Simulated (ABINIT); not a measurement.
# GaP (F-43m): G0W0 in ABINIT against the k mesh, part 2 of 2

Wanted: the cheapest k mesh that holds the gap of GaP (F-43m).

ABINIT 10.8.3; PBE and many-body steps on it, plane waves. Known limits of the many-body steps: not at the basis limit; exchange with frozen shells missing; no spin-orbit coupling; coarse k mesh.

So far. Step 5 (Empty states on the mesh, 8×8×8 mesh, 82 bands): On this mesh the gap is 1.641 eV. Step 6 (Screening, 2×2×2 mesh, 74 bands, screening to 163.3 eV): Local fields lower ε∞ by 12 %. On a Γ-centred mesh this coarse the value itself is usually too large, while a short band sum pulls it down.

### Step 8. Screening, 4×4×4 mesh, 74 bands, screening to 163.3 eV

This step: RPA screening on PBE, plane waves, norm-conserving pseudopotentials.

File run.abi:

```
acell 3*1.0 Angstrom
rprim 
  0.000000000000 2.725250000000 2.725250000000
  2.725250000000 0.000000000000 2.725250000000
  2.725250000000 2.725250000000 0.000000000000
ntypat 2
znucl 31 15
natom 2
typat 1 2
xred 
  0.000000000000 0.000000000000 0.000000000000
  0.250000000000 0.250000000000 0.250000000000
pp_dirpath "pseudos"
pseudos "Ga.upf, P.upf"
ecut 36
ngkpt 4 4 4
nshiftk 1
shiftk 0 0 0
kptopt 1
chksymbreak 0
istwfk *1
occopt 1
irdwfk 1
optdriver 3
nband 74
ecuteps 6
inclvkb 2
awtr 1
symchi 1
indata_prefix "in"
outdata_prefix "out"
tmpdata_prefix "tmp"
```

The run is started by

```
$ OMP_NUM_THREADS=1 mpirun -n 8 abinit run.abi > log
```

Output:

```text
.Version 10.8.3 of ABINIT. v10.8.2 released Aug 2026.

 Symmetries : space group F-4 3 m (#216); Bravais cF (face-center cubic)
[... echo of the input left out ...]
== DATASET  1 ==================================================================
-   mpi_nproc: 8, omp_nthreads: 1 (-1 if OMP is not activated)

--- !DatasetInfo
iteration_state: {dtset: 1, }
dimensions: {natom: 2, nkpt: 8, mband: 74, nsppol: 1, nspinor: 1, nspden: 1, mpw: 2832, }
cutoff_energies: {ecut:  36.0, pawecutdg:  -1.0, }
electrons: {nelect:   1.80000000E+01, charge:   0.00000000E+00, occopt:   1.00000000E+00, tsmear:   1.00000000E-02, }

 SCREENING: Calculation of the susceptibility and dielectric matrices

 Based on a program developped by R.W. Godby, V. Olevano, G. Onida, and L. Reining.
 Incorporated in ABINIT by V. Olevano, G.-M. Rignanese, and M. Torrent.
.Using double precision arithmetic ; gwpc =  8

[... cell and pseudopotentials left out ...]
--------------------------------------------------------------------------------

 ==== K-mesh for the wavefunctions ====
 Number of points in the irreducible wedge :     8
[... list of points left out ...]
 Together with 24 symmetry operations and time-reversal symmetry
 yields    64 points in the full Brillouin Zone.

 ==== Q-mesh for the screening function ====
 Number of points in the irreducible wedge :     8
[... list of points left out ...]
 Together with 24 symmetry operations and time-reversal symmetry
 yields    64 points in the full Brillouin Zone.

 setmesh: FFT mesh size selected  =    27x   27x   27
          total number of points  =        19683

 vcoul_init : cutoff-mode = AUXILIARY_FUNCTION
 q-points for optical limit:   1
     1)      0.000010    0.000020    0.000030

- screening: taking advantage of time-reversal symmetry
- Maximum band index for partially occupied states nbvw = 9
- Remaining bands to be divided among processors   nbcw = 65
- Number of bands treated by each node ~8

 Number of electrons calculated from density =   18.0000; Expected =   18.0000
 average of density, n =  0.065891
 r_s =    1.5359
 omega_plasma =   24.7610 [eV]

 calculating chi0 at frequencies [eV] :
  1    0.000000E+00    0.000000E+00
  2    0.000000E+00    2.476105E+01

--------------------------------------------------------------------------------
  q-point number  1        q = ( 0.000000, 0.000000, 0.000000) [r.l.u.]
--------------------------------------------------------------------------------
[... chi0 elements left out ...]
 For q-point:  0.000010 0.000020 0.000030
  dielectric constant =  18.0537
  dielectric constant without local fields =  19.6074

  Average fulfillment of the sum rule on Im[epsilon] for q-point    1 :     55.80  [%]
[... wings left out ...]
  q-point number  2        q = ( 0.250000, 0.000000, 0.000000) [r.l.u.]
--------------------------------------------------------------------------------
[... chi0 elements left out ...]
  Average fulfillment of the sum rule on Im[epsilon] for q-point    2 :     68.54  [%]

 [... 6 further q-points ...]
```

It took 7.7 s on 8 MPI ranks of Intel Xeon Platinum 8488C (Sapphire Rapids), shared host; peak memory 1 GiB; 60 s of CPU time.

Numbers from this step:

```
ε∞ with local fields, on this mesh, along the program's q direction : 18.05
the same without local fields                                       : 19.61
plasma frequency                                                    : 24.76 eV
plane waves in the screening matrix                                 : 181
```

### Step 9. 4×4×4

The self-energy is evaluated for the states that the input lists, and the levels follow from it, in one-shot runs by the linearised quasiparticle equation.

This step: G0W0 on PBE, plane waves, norm-conserving pseudopotentials.

run.abi: that of step 8 with these lines changed.

```diff
@@ -23,8 +23,17 @@
 irdwfk 1
-optdriver 3
+optdriver 4
 nband 74
+gwcalctyp 0
+ecutsigx 36
+symsigma 1
+nkptgw 2
+kptgw 
+  0.0000000000 0.0000000000 0.0000000000
+  0.5000000000 0.5000000000 0.0000000000
+bdgw 
+  7 13
+  8 11
 ecuteps 6
-inclvkb 2
-awtr 1
-symchi 1
+irdscr 1
+ppmodel 1
 indata_prefix "in"
```

Output:

```text
.Version 10.8.3 of ABINIT. v10.8.2 released Aug 2026.

 Symmetries : space group F-4 3 m (#216); Bravais cF (face-center cubic)
[... echo of the input left out ...]
== DATASET  1 ==================================================================
-   mpi_nproc: 8, omp_nthreads: 1 (-1 if OMP is not activated)

--- !DatasetInfo
iteration_state: {dtset: 1, }
dimensions: {natom: 2, nkpt: 8, mband: 74, nsppol: 1, nspinor: 1, nspden: 1, mpw: 2832, }
cutoff_energies: {ecut:  36.0, pawecutdg:  -1.0, }
electrons: {nelect:   1.80000000E+01, charge:   0.00000000E+00, occopt:   1.00000000E+00, tsmear:   1.00000000E-02, }

 SIGMA: Calculation of the GW corrections

 Based on a program developped by R.W. Godby, V. Olevano, G. Onida, and L. Reining.
 Incorporated in ABINIT by V. Olevano, G.-M. Rignanese, and M. Torrent.
.Using double precision arithmetic ; gwpc =  8

[... cell and pseudopotentials left out ...]
--------------------------------------------------------------------------------

 ==== K-mesh for the wavefunctions ====
 Number of points in the irreducible wedge :     8
[... list of points left out ...]
 Together with 24 symmetry operations and time-reversal symmetry
 yields    64 points in the full Brillouin Zone.

 ==== Q-mesh for screening function ====
 Number of points in the irreducible wedge :     8
[... list of points left out ...]
 Together with 24 symmetry operations and time-reversal symmetry
 yields    64 points in the full Brillouin Zone.

 vcoul_init : cutoff-mode = AUXILIARY_FUNCTION
 q-points for optical limit:   1
     1)      0.000010    0.000020    0.000030
 setmesh: FFT mesh size selected  =    40x   40x   40
          total number of points  =        64000

 Number of electrons calculated from density =   18.0000; Expected =   18.0000
[...]
number of omega for Sigma on real axis              0
 max omega for Sigma on real axis  [eV]           0.00
 zcut for avoiding poles [eV]                     0.10

 EPSILON^-1 parameters (SCR file):
 dimension of the eps^-1 matrix on file            181
 dimension of the eps^-1 matrix used               181
 number of plane-waves for wavefunctions          2741
 number of bands                                    74
 number of q-points in IBZ                           8
 number of frequencies                               2
 number of real frequencies                          1
 number of imag frequencies                          1

 matrix elements of self-energy operator (all in [eV])

 Perturbative Calculation

--- !SelfEnergy_ee
iteration_state: {dtset: 1, }
kpoint     : [   0.000,    0.000,    0.000, ]
spin       : 1
KS_gap     :    1.817
QP_gap     :    2.338
Delta_QP_KS:    0.521
data: !SigmaeeData |
     Band     E0 <VxcDFT>   SigX SigC(E0)      Z dSigC/dE  Sig(E)    E-E0       E
        7   4.357 -12.838 -14.651   1.335   0.781  -0.280 -13.212  -0.373   3.984
        8   4.357 -12.838 -14.651   1.335   0.781  -0.280 -13.212  -0.373   3.984
        9   4.357 -12.838 -14.651   1.335   0.781  -0.280 -13.212  -0.373   3.984
[...]
--- !SelfEnergy_ee
iteration_state: {dtset: 1, }
kpoint     : [   0.500,    0.500,    0.000, ]
spin       : 1
KS_gap     :    4.335
QP_gap     :    5.127
Delta_QP_KS:    0.792
data: !SigmaeeData |
     Band     E0 <VxcDFT>   SigX SigC(E0)      Z dSigC/dE  Sig(E)    E-E0       E
[...]
10   6.010  -9.355  -5.501  -3.784   0.807  -0.240  -9.298   0.057   6.066
       11   6.179 -10.511  -6.390  -3.876   0.799  -0.251 -10.315   0.196   6.375

== END DATASET(S) ==============================================================
================================================================================

 -outvars: echo values of variables after computation  --------
           etotal      0.0000000000E+00
            nband          74
             nkpt           8
          spgroup         216
 [... the other variables as echoed above ...]

 Calculation completed.
```

It took 4 s on 8 MPI ranks; peak memory 1.1 GiB; 31 s of CPU time.

Numbers from this step:

| Quantity | Value |
| --- | --- |
| G0W0 gap on the points computed | 2.082 eV |
| starting gap on the mesh | 1.653 eV |
| k of the valence top | 0, 0, 0 |
| k of the conduction bottom | 0.5, 0.5, 0 |
| Z at the valence top | 0.781 |
| Z at the conduction bottom | 0.807 |
| least direct G0W0 gap on the computed points | 2.338 eV |

The gap on the mesh goes from 1.65 eV to 2.08 eV, a correction of +0.43 eV.

### Step 10. Screening, 6×6×6 mesh, 74 bands, screening to 163.3 eV

This step: RPA screening on PBE, plane waves, norm-conserving pseudopotentials.

run.abi: that of step 9 with these lines changed.

```diff
@@ -15,3 +15,3 @@
 ecut 36
-ngkpt 4 4 4
+ngkpt 6 6 6
 nshiftk 1
@@ -23,17 +23,8 @@
 irdwfk 1
-optdriver 4
+optdriver 3
 nband 74
-gwcalctyp 0
-ecutsigx 36
-symsigma 1
-nkptgw 2
-kptgw 
-  0.0000000000 0.0000000000 0.0000000000
-  0.5000000000 0.5000000000 0.0000000000
-bdgw 
-  7 13
-  8 11
 ecuteps 6
-irdscr 1
-ppmodel 1
+inclvkb 2
+awtr 1
+symchi 1
 indata_prefix "in"
```

Output:

```text
.Version 10.8.3 of ABINIT. v10.8.2 released Aug 2026.

 Symmetries : space group F-4 3 m (#216); Bravais cF (face-center cubic)
[... echo of the input left out ...]
== DATASET  1 ==================================================================
-   mpi_nproc: 8, omp_nthreads: 1 (-1 if OMP is not activated)

--- !DatasetInfo
iteration_state: {dtset: 1, }
dimensions: {natom: 2, nkpt: 16, mband: 74, nsppol: 1, nspinor: 1, nspden: 1, mpw: 2838, }
cutoff_energies: {ecut:  36.0, pawecutdg:  -1.0, }
[...]
--------------------------------------------------------------------------------
[... chi0 elements left out ...]
 For q-point:  0.000010 0.000020 0.000030
  dielectric constant =  12.2172
  dielectric constant without local fields =  13.4184

  Average fulfillment of the sum rule on Im[epsilon] for q-point    1 :     55.86  [%]
[... wings left out ...]
  q-point number  2        q = ( 0.166667, 0.000000, 0.000000) [r.l.u.]
--------------------------------------------------------------------------------
[... chi0 elements left out ...]
  Average fulfillment of the sum rule on Im[epsilon] for q-point    2 :     71.93  [%]

 [... 14 further q-points ...]
```

Wall time 43 s (8 MPI ranks); peak memory 1.5 GiB; 5.7 min of CPU time.

This step gave:

| Quantity | Value |
| --- | --- |
| ε∞ with local fields, on this mesh, along the program's q direction | 12.22 |
| the same without local fields | 13.42 |
| plasma frequency | 24.76 eV |
| plane waves in the screening matrix | 181 |

### Step 11. 6×6×6

This step: G0W0 on PBE, plane waves, norm-conserving pseudopotentials.

run.abi: that of step 10 with these lines changed.

```diff
@@ -23,8 +23,17 @@
 irdwfk 1
-optdriver 3
+optdriver 4
 nband 74
+gwcalctyp 0
+ecutsigx 36
+symsigma 1
+nkptgw 2
+kptgw 
+  0.0000000000 0.0000000000 0.0000000000
+  0.5000000000 0.5000000000 0.0000000000
+bdgw 
+  7 13
+  8 11
 ecuteps 6
-inclvkb 2
-awtr 1
-symchi 1
+irdscr 1
+ppmodel 1
 indata_prefix "in"
```

Output:

```text
.Version 10.8.3 of ABINIT. v10.8.2 released Aug 2026.

 Symmetries : space group F-4 3 m (#216); Bravais cF (face-center cubic)
[... echo of the input left out ...]
== DATASET  1 ==================================================================
-   mpi_nproc: 8, omp_nthreads: 1 (-1 if OMP is not activated)

--- !DatasetInfo
iteration_state: {dtset: 1, }
dimensions: {natom: 2, nkpt: 16, mband: 74, nsppol: 1, nspinor: 1, nspden: 1, mpw: 2838, }
cutoff_energies: {ecut:  36.0, pawecutdg:  -1.0, }
[...]
Band     E0 <VxcDFT>   SigX SigC(E0)      Z dSigC/dE  Sig(E)    E-E0       E
[...]
10   6.010  -9.382  -5.649  -3.667   0.806  -0.241  -9.328   0.054   6.063
       11   6.179 -10.530  -6.543  -3.753   0.798  -0.253 -10.343   0.187   6.366

== END DATASET(S) ==============================================================
================================================================================

 -outvars: echo values of variables after computation  --------
           etotal      0.0000000000E+00
            nband          74
             nkpt          16
          spgroup         216
 [... the other variables as echoed above ...]

 Calculation completed.
```

The job ended after 6.4 s (8 MPI ranks; peak memory 1.4 GiB; 49 s of CPU time).

Numbers from this step:

```yaml
g0w0_gap_on_the_points_computed: 2.113 eV
starting_gap_on_the_mesh: 1.653 eV
k_of_the_valence_top: 0, 0, 0
k_of_the_conduction_bottom: 0.5, 0.5, 0
least_direct_g0w0_gap_on_the_computed_points: 2.341 eV
```

Against the run before, the gap moves by +0.031 eV.

### Step 12. Screening, 8×8×8 mesh, 74 bands, screening to 163.3 eV

This step: RPA screening on PBE, plane waves, norm-conserving pseudopotentials.

run.abi: that of step 11 with these lines changed.

```diff
@@ -15,3 +15,3 @@
 ecut 36
-ngkpt 6 6 6
+ngkpt 8 8 8
 nshiftk 1
@@ -23,17 +23,8 @@
 irdwfk 1
-optdriver 4
+optdriver 3
 nband 74
-gwcalctyp 0
-ecutsigx 36
-symsigma 1
-nkptgw 2
-kptgw 
-  0.0000000000 0.0000000000 0.0000000000
-  0.5000000000 0.5000000000 0.0000000000
-bdgw 
-  7 13
-  8 11
 ecuteps 6
-irdscr 1
-ppmodel 1
+inclvkb 2
+awtr 1
+symchi 1
 indata_prefix "in"
```

Output:

```text
.Version 10.8.3 of ABINIT. v10.8.2 released Aug 2026.

 Symmetries : space group F-4 3 m (#216); Bravais cF (face-center cubic)
[... echo of the input left out ...]
== DATASET  1 ==================================================================
-   mpi_nproc: 8, omp_nthreads: 1 (-1 if OMP is not activated)

--- !DatasetInfo
iteration_state: {dtset: 1, }
dimensions: {natom: 2, nkpt: 29, mband: 74, nsppol: 1, nspinor: 1, nspden: 1, mpw: 2838, }
cutoff_energies: {ecut:  36.0, pawecutdg:  -1.0, }
[...]
--------------------------------------------------------------------------------
[... chi0 elements left out ...]
 For q-point:  0.000010 0.000020 0.000030
  dielectric constant =  10.5907
  dielectric constant without local fields =  11.7332

  Average fulfillment of the sum rule on Im[epsilon] for q-point    1 :     55.86  [%]
[... wings left out ...]
  q-point number  2        q = ( 0.125000, 0.000000, 0.000000) [r.l.u.]
--------------------------------------------------------------------------------
[... chi0 elements left out ...]
  Average fulfillment of the sum rule on Im[epsilon] for q-point    2 :     73.47  [%]

 [... 27 further q-points ...]
```

Run time: 3.2 min. Hardware: 8 MPI ranks; peak memory 2.4 GiB.

This step gave:

| Property | Result |
| --- | --- |
| ε∞ with local fields, on this mesh, along the program's q direction | 10.59 |
| the same without local fields | 11.73 |
| plasma frequency | 24.76 eV |
| plane waves in the screening matrix | 181 |

### Step 13. 8×8×8

This step: G0W0 on PBE, plane waves, norm-conserving pseudopotentials.

run.abi: that of step 12 with these lines changed.

```diff
@@ -23,8 +23,17 @@
 irdwfk 1
-optdriver 3
+optdriver 4
 nband 74
+gwcalctyp 0
+ecutsigx 36
+symsigma 1
+nkptgw 2
+kptgw 
+  0.0000000000 0.0000000000 0.0000000000
+  0.3750000000 0.3750000000 0.0000000000
+bdgw 
+  7 13
+  8 11
 ecuteps 6
-inclvkb 2
-awtr 1
-symchi 1
+irdscr 1
+ppmodel 1
 indata_prefix "in"
```

Output:

```text
.Version 10.8.3 of ABINIT. v10.8.2 released Aug 2026.

 Symmetries : space group F-4 3 m (#216); Bravais cF (face-center cubic)
[... echo of the input left out ...]
== DATASET  1 ==================================================================
-   mpi_nproc: 8, omp_nthreads: 1 (-1 if OMP is not activated)

--- !DatasetInfo
iteration_state: {dtset: 1, }
dimensions: {natom: 2, nkpt: 29, mband: 74, nsppol: 1, nspinor: 1, nspden: 1, mpw: 2838, }
cutoff_energies: {ecut:  36.0, pawecutdg:  -1.0, }
[...]
Band     E0 <VxcDFT>   SigX SigC(E0)      Z dSigC/dE  Sig(E)    E-E0       E
[...]
10   5.998 -10.028  -6.357  -3.577   0.802  -0.247  -9.953   0.075   6.074
       11   6.879 -10.049  -5.925  -3.918   0.799  -0.251  -9.885   0.164   7.043

== END DATASET(S) ==============================================================
================================================================================

 -outvars: echo values of variables after computation  --------
           etotal      0.0000000000E+00
            nband          74
             nkpt          29
          spgroup         216
 [... the other variables as echoed above ...]

 Calculation completed.
```

The job ended after 13 s (8 MPI ranks; peak memory 2.5 GiB).

This step gave:

* G0W0 gap on the points computed: 2.131 eV
* starting gap on the mesh: 1.641 eV
* k of the valence top: 0, 0, 0
* k of the conduction bottom: 0.375, 0.375, 0
* least direct G0W0 gap on the computed points: 2.339 eV

Against the run before, the gap moves by +0.018 eV.

### Step 14. Side by side

Times are wall times on 8 MPI ranks of Intel Xeon Platinum 8488C (Sapphire Rapids), shared host, good to a factor of about two. A run's time includes the screening step that it read.

```
  run   mesh  bands  screening cutoff (eV)  DFT gap (eV)  gap on the mesh (eV)  direct (eV)  ε∞ used     time
2×2×2  2×2×2     74                  163.3         1.653                 1.934        2.357    48.79    5.4 s
4×4×4  4×4×4     74                  163.3         1.653                 2.082        2.338    18.05     12 s
6×6×6  6×6×6     74                  163.3         1.653                 2.113        2.341    12.22     50 s
8×8×8  8×8×8     74                  163.3         1.641                 2.131        2.339    10.59  3.4 min
```

### Step 15. Results

```
2×2×2        : 1.934 eV
4×4×4        : 2.082 eV
6×6×6        : 2.113 eV
8×8×8        : 2.131 eV
known limits : not at the basis limit; exchange with frozen shells missing; no spin-orbit coupling; coarse k mesh
```

**Reading.** The setting moved: k mesh. From 2×2×2 to 8×8×8 the gap moves by +0.20 eV, for 38 times the time. The last step still moves it by +0.018 eV. Bands and screening cutoff are coupled, so a series along one setting does not show full convergence. Bands and cutoff are finite, so the gap is not at the basis limit. The miss can reach some tenths of an eV and take either sign; the mesh is an error of its own. In the G0W0 runs levels were corrected at 2 k points alone, so a gap called «on the mesh» is the least over those, and an edge elsewhere would be missed. The 2×2×2 mesh is coarse for this cell, which bears on the long-range parts of exchange and screening. The norm-conserving file of at least one element keeps a d shell over frozen s and p shells of the same row. Exchange with those shells is missing from the self-energy, an error of 0.3 to 0.9 eV in cases checked, whose sign depends on which edge lies on those atoms. The many-body steps are scalar-relativistic: spin-orbit coupling is not in them.

[Paths, hosts, dates, memory and timing lines, banners, echoed tables and standing remarks are left out of the program output.]

[Logs are printed without paths, hosts, clocks, repeated set-up lines and the standing remarks that a program may print on its own settings, such as how far it seeks lower states.]

[Runs of the session that timed out or met a known fault of the program may be left out.]

[Hosts, paths, dates, database ids (printed as entryN), source tags and the programs' standing remarks are cut or masked in the printed files.]

[G0W0 gaps are taken among the corrected bands and points alone; a level outside them can change the order at an edge.]

[Where the unnamed code stands beside ABINIT at settings called matched, ABINIT's density can come from a denser mesh and the files from another edition; pairs whose starting gaps differed by over 0.03 eV were left out, so agreement reads better than it is.]
